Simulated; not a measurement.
# The Ewald energy of hcp cobalt and its pressure from the ion-sphere model

## Problem

A plane-wave calculation splits the electrostatic energy of a crystal into several terms. One of them, the Ewald term, belongs to the pseudo-ions alone, taken as point charges in a uniform compensating background. An estimate by hand shows whether a printed value fits the cell and the valence charge, and how large the terms are that must cancel in the total energy and the stress.

The crystal is hexagonal close-packed cobalt (space group P6₃/mmc, two atoms in the cell). The valence charge of the pseudo-ion counts the 3s and 3p electrons along with the 3d and 4s. The atomic volume is a computed one, from a relaxation whose starting structure came from the Crystallography Open Database.

| quantity | symbol | value | unit | origin |
| --- | --- | --- | --- | --- |
| volume an atom | V_a | 10.019 | Å³ | computed [1] |
| valence charge of the Co pseudo-ion | Z | 17 | e | property of the data set used in the run |

[1] Computed: unnamed code, plane-wave PAW DFT, LDA; relaxation of a reference phase for chemical potentials.

Constants: e^2/4πε_0 = 14.4 eV Å; 160.22 GPa per eV/Å³.

The runs behind the computed values (settings):

| task | program | k mesh | cutoff | occupations | volume an atom (Å³) |
| --- | --- | --- | --- | --- | --- |
| relaxation | unnamed code | 18×18×10 | 420 eV | fermi-dirac 0.05 eV | 10.019 |

1. The code omits the G = 0 parts of the ion-ion, ion-electron and electron-electron energies. Why is this allowed, and where does the uniform background come from?
2. Replace the Wigner-Seitz cell by a neutral sphere of the same volume. Derive the energy an atom and evaluate it.
3. What pressure does this term exert?
4. How far is the result from the exact lattice sum, why does it err in that direction, and what does the pressure mean for the metal?

## Where the background comes from

Let n_i(G) and n(G) be the Fourier coefficients of the ionic charge density, in units of e, and of the electron density. Apart from the self-energy of the points, which is removed, the electrostatic energy per volume is

½ Σ_G (e²/ε₀G²) |n_i(G) − n(G)|²

Multiplying out the square gives the ion-ion, ion-electron and electron-electron terms. At G = 0 each diverges. If the Coulomb force is given a very long but finite range, the prefactor there becomes finite, and it multiplies [n_i(0) − n(0)]², which is zero because the cell is neutral. The three G = 0 parts therefore cancel and may be left out together. (The short-range departure of the pseudopotential from a point charge leaves a finite piece, which is counted separately.)

The ion-ion term without G = 0 belongs to a charge density with zero mean, n_i(r) − Z/V_a. This is the lattice of point ions in a uniform background of opposite charge.

## Energy of the neutral sphere

The approximation is to give each ion a sphere of background with volume V_a. The sphere is neutral and spherically symmetric, so by Gauss's law it has no field outside, and separate spheres don't interact. Its radius follows from 4πr_s³/3 = V_a:

r_s = (3V_a/4π)^(1/3) = (3 × 10.019 Å³/4π)^(1/3) = 1.3374 Å

The background has the number density 3Z/(4πr_s³). Its attraction to the ion at the centre is

E₁ = −(Ze²/4πε₀) ∫₀^r_s [3Z/(4πr_s³)] (1/r) 4πr² dr = −(3/2) Z²e²/(4πε₀r_s)

E₁ = −1.5 × 17² × 14.4 eV Å/1.3374 Å = −4667.6 eV

The background also repels itself. Build it up in shells: the charge already inside radius r is q = Z(r/r_s)³, and the next shell adds dq = 3Zr² dr/r_s³. Then

E₂ = (e²/4πε₀) ∫ q dq/r = (e²/4πε₀)(3Z²/r_s⁶) ∫₀^r_s r⁴ dr = (3/5) Z²e²/(4πε₀r_s)

E₂ = 0.6 × 17² × 14.4 eV Å/1.3374 Å = 1867.0 eV

The sum is

E = E₁ + E₂ = −(9/10) Z²e²/(4πε₀r_s)

E = −4667.6 eV + 1867.0 eV = −2800.6 eV an atom

## Pressure of the term

Since r_s ∝ V_a^(1/3), the energy at fixed Z varies as V_a^(−1/3). Hence dE/dV_a = −E/(3V_a), and

P = −dE/dV_a = E/(3V_a)

P = [−2800.6 eV/(3 × 10.019 Å³)] × 160.22 GPa/(eV/Å³) = −14930 GPa

The negative sign means that the term pulls the crystal together.

## Comparison with the lattice sum

| quantity | this estimate | held against | unit | estimate less reference |
| --- | --- | --- | --- | --- |
| electrostatic energy an atom, against the Ewald sum of the run | −2800.6 | −2787.6 (a) | eV | −13 (−0.5 %) |

(a) Full calculation, as in [1].

The reference is the Ewald sum of the run, which is exact for point charges on the given lattice. The density functional enters only through the geometry, and the estimate uses the same volume, so the miss of 13 eV measures the replacement of the cell by a sphere.

Its direction can be proved. Write U = Z²e²/(4πε₀r_s), and replace each point ion by a uniform ball of the same positive charge and radius r_s.

- The repulsion between different ions can only fall, and it does so where balls overlap.
- The attraction of each ion to the background weakens by (3/2 − 6/5)U = (3/10)U.
- The balls and the background together have a field energy that cannot be negative. It includes the self-energy (3/5)U of each ball, which the point lattice does not have.

The lattice energy an atom is therefore at least −(3/5)U − (3/10)U = −(9/10)U, the ion-sphere value. This is the Lieb-Narnhofer bound. The lattice lies above it because the balls overlap in some places and leave gaps in others. The close-packed cell is nearly a sphere, so the excess is only half a per cent.

Stretching all lengths of the true lattice by one factor also changes its energy as V_a^(−1/3), so the pressure has the same relative error. A larger doubt for real cobalt is the volume: LDA commonly makes 3d metals too dense, by roughly a tenth. That would make the energy about 3 % too large in magnitude, and the pressure more than a tenth.

## What the pressure means

The metal is not under any such tension. If every electron belonged to a compact, spherical, neutral atom, the total electrostatic energy would not depend on volume, and the Hartree and ion-electron terms would cancel this pressure completely. Many of cobalt's 17 valence electrons are held close to the ion, so most of it does cancel in this way. The kinetic and exchange-correlation energies balance the rest.

The term by itself is thus a matter of bookkeeping. As it goes with Z², a potential with 3s and 3p in the core, and so Z = 9, would give less than a third of it at the same volume. Nor can the sphere model rank crystal structures: these often differ by hundredths of an eV an atom, far less than 13 eV, and the exact lattice sum is needed.

## Range of validity

The formula holds for a bulk crystal of equal point charges in compact cells, at any density for which Z stays fixed. In a slab or cluster with vacuum in the cell, the background spreads into the empty space, the sphere is a poor picture, and the full Ewald sum must be used. Ions of different charge have no common r_s.

Temperature enters through the displacement d of an ion from the centre of its sphere. The background inside radius d pulls it back with the force Z²e²d/(4πε₀r_s³), so the energy rises by ½U(d/r_s)². For d of a tenth of r_s this is about half a per cent of the term, as much as the error of the sphere itself. The picture is lost only when the thermal energy becomes comparable with U, thousands of eV here. The ions then no longer keep apart, and the Debye-Hückel description of a weakly coupled plasma takes over, with an ionic charge that is no longer that of the pseudo-ion.

Run time: 4.1 min on 1 thread of Arm Neoverse V2, overloaded host (cell relaxation, LDA, spin-polarised, Co, 2 atoms, k-mesh 18×18×10, cutoff 420 eV).
